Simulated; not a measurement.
**BAs (F-43m): G0W0 under other settings**

Aim: change settings of a G0W0 run on BAs (F-43m) and see what moves.

Main program and level: unnamed code; G0W0 on PBE, plane waves, PAW.

Report form: the programs' logs are mostly left out.

## Step 1: Starting point

The structure is cubic, space group F-43m (No. 216). The conventional cell has a = 4.777 Å, b = 4.777 Å, c = 4.777 Å, α = 90.00°, β = 90.00°, γ = 90.00°. Nearest to B lie 4 As at 2.07 Å. Nearest to As lie 4 B at 2.07 Å. Farther neighbours are not listed.

The cell and positions come from the Crystallography Open Database and are kept as given unless a step says otherwise. The default PAW set here is soft_2. Its files were made with PBE.

## Step 2: The base run: 4×4×4 mesh, 81 empty bands, screening to 120 eV

G0W0 replaces the xc potential by the self-energy, built once from these orbitals. Only a window of levels is corrected, while the sums run over the empty bands that the input names.

The input, input.yaml:

```yaml
crystal:
  lattice:
    - [0.0, 2.3885, 2.3885]
    - [2.3885, 0.0, 2.3885]
    - [2.3885, 2.3885, 0.0]
  atoms:
    - { symbol: B, position: [0.0, 0.0, 0.0] }
    - { symbol: As, position: [0.25, 0.25, 0.25] }
kpoints:
  mp_grid: { grid: [4, 4, 4] }
hamiltonian:
  xc: pbe
scf:
  occupations: { method: fixed }
gw:
  n_empty_bands: 81
  ecut_chi: 120
  qp_bands: [v2, c2]
  qp_kpoints: band_edges
  screening: { model: contour_deformation }
```

Launch:

```sh
dft run input.yaml --threads 3 --pin off --max-ram 92160MiB --backend cuda --events-out ev --progress --plain --runs-dir out --devices 1 --max-vram 13GiB  # rebuilt from the run's record
```

It took 2.6 s on 1 × NVIDIA H100 80GB HBM3 (shared by 6 runs) with 3 threads of AMD EPYC 7R13 (Zen 3), shared host; peak memory 1 GiB.

Numbers from this step:

```
bands summed                                 : 90
RPA ε∞ on this mesh (eigenvalues)            : 14.19, 14.19, 14.19
plane waves in the screening matrix          : 65
q-points in the mesh                         : 64
G0W0 gap on the mesh                         : 1.902 eV
k of the valence top                         : 0, 0, 0
k of the conduction bottom                   : 0, -0.5, -0.5
starting gap on the mesh                     : 1.422 eV
Z at the valence top                         : 0.7939
Z at the conduction bottom                   : 0.8039
least direct G0W0 gap on the computed points : 4.040 eV
```

The gap on the mesh goes from 1.42 eV to 1.90 eV, a correction of +0.48 eV. Between the two edge states, bare exchange in place of the xc potential would open the gap by 5.96 eV, and correlation takes back 5.48 eV.

## Step 3: Variant: fewer bands

input.yaml, as its differences from that of step 2:

```diff
@@ -15,4 +15,4 @@
 gw:
-  n_empty_bands: 81
-  ecut_chi: 120
+  n_empty_bands: 12
+  ecut_chi: 100
   qp_bands: [v2, c2]
```

The job ended after 4.6 s (1 × NVIDIA H100 80GB HBM3 (shared by 6 runs) with 3 threads; peak memory 0.99 GiB; 3 s of CPU time).

Against the base:

```tsv
setting	base	variant
empty bands	81	12
screening cutoff (eV)	120	100
```

```tsv
quantity	variant	base
starting gap on the mesh	1.422	1.422
G0W0 gap on the mesh	1.738	1.902
least direct G0W0 gap on the computed points	4.053	4.040
Z at the valence top	0.800	0.794
Z at the conduction bottom	0.809	0.804
```

## Step 4: Variant: starting point

This step: G0W0 on LDA, plane waves, PAW.

input.yaml, as its differences from that of step 3:

```diff
@@ -11,3 +11,3 @@
 hamiltonian:
-  xc: pbe
+  xc: lda
 scf:
@@ -15,3 +15,3 @@
 gw:
-  n_empty_bands: 12
+  n_empty_bands: 61
   ecut_chi: 100
```

Elapsed: 6.2 s, on 1 × NVIDIA H100 80GB HBM3 (shared by 6 runs) with 3 threads; peak memory 0.99 GiB.

The G0W0 gap on the mesh is 1.840 eV.

Against the base:

```tsv
setting	base	variant
start	PBE	LDA
empty bands	81	61
screening cutoff (eV)	120	100
```

```tsv
quantity	variant	base
starting gap on the mesh	1.315	1.422
G0W0 gap on the mesh	1.840	1.902
least direct G0W0 gap on the computed points	4.007	4.040
Z at the valence top	0.794	0.794
Z at the conduction bottom	0.803	0.804
```

## Step 5: Results

```json
{"base": "1.90 eV, 2.6 s", "fewer bands": "1.74 eV, 4.6 s", "starting point": "1.84 eV, 6.2 s"}
```

Fewer bands: the gap moves by −0.16 eV; such settings are too crude to quote. The variant differs from the base in empty bands and screening cutoff together, so the change can't be laid to one of them. Starting point: the gap moves by −0.06 eV and the time by a factor of 2.3. The variant differs from the base in start, empty bands and screening cutoff together, so the change can't be laid to one of them. All runs here use a coarse mesh and modest cutoffs; they test settings and are not final values. The 4×4×4 mesh is coarse for this cell (its supercell is 14 Å along the shortest edge). The RPA ε∞ on it, from the PBE start, is 14.19; such meshes misread the long-range screening, most where the gap is narrow. The many-body steps are scalar-relativistic: spin-orbit coupling is not in them.

[Paths, hosts, dates, memory and timing lines, banners, echoed tables and standing remarks are left out of the program output.]

[Logs are printed without paths, hosts, clocks, repeated set-up lines and the standing remarks that a program may print on its own settings, such as how far it seeks lower states.]

[Runs of the session that timed out or met a known fault of the program may be left out.]

[Cells called generated may have been cut or substituted from an entry of the Crystallography Open Database or the Materials Project.]

[Hosts, paths, dates, database ids (printed as entryN), source tags and the programs' standing remarks are cut or masked in the printed files.]
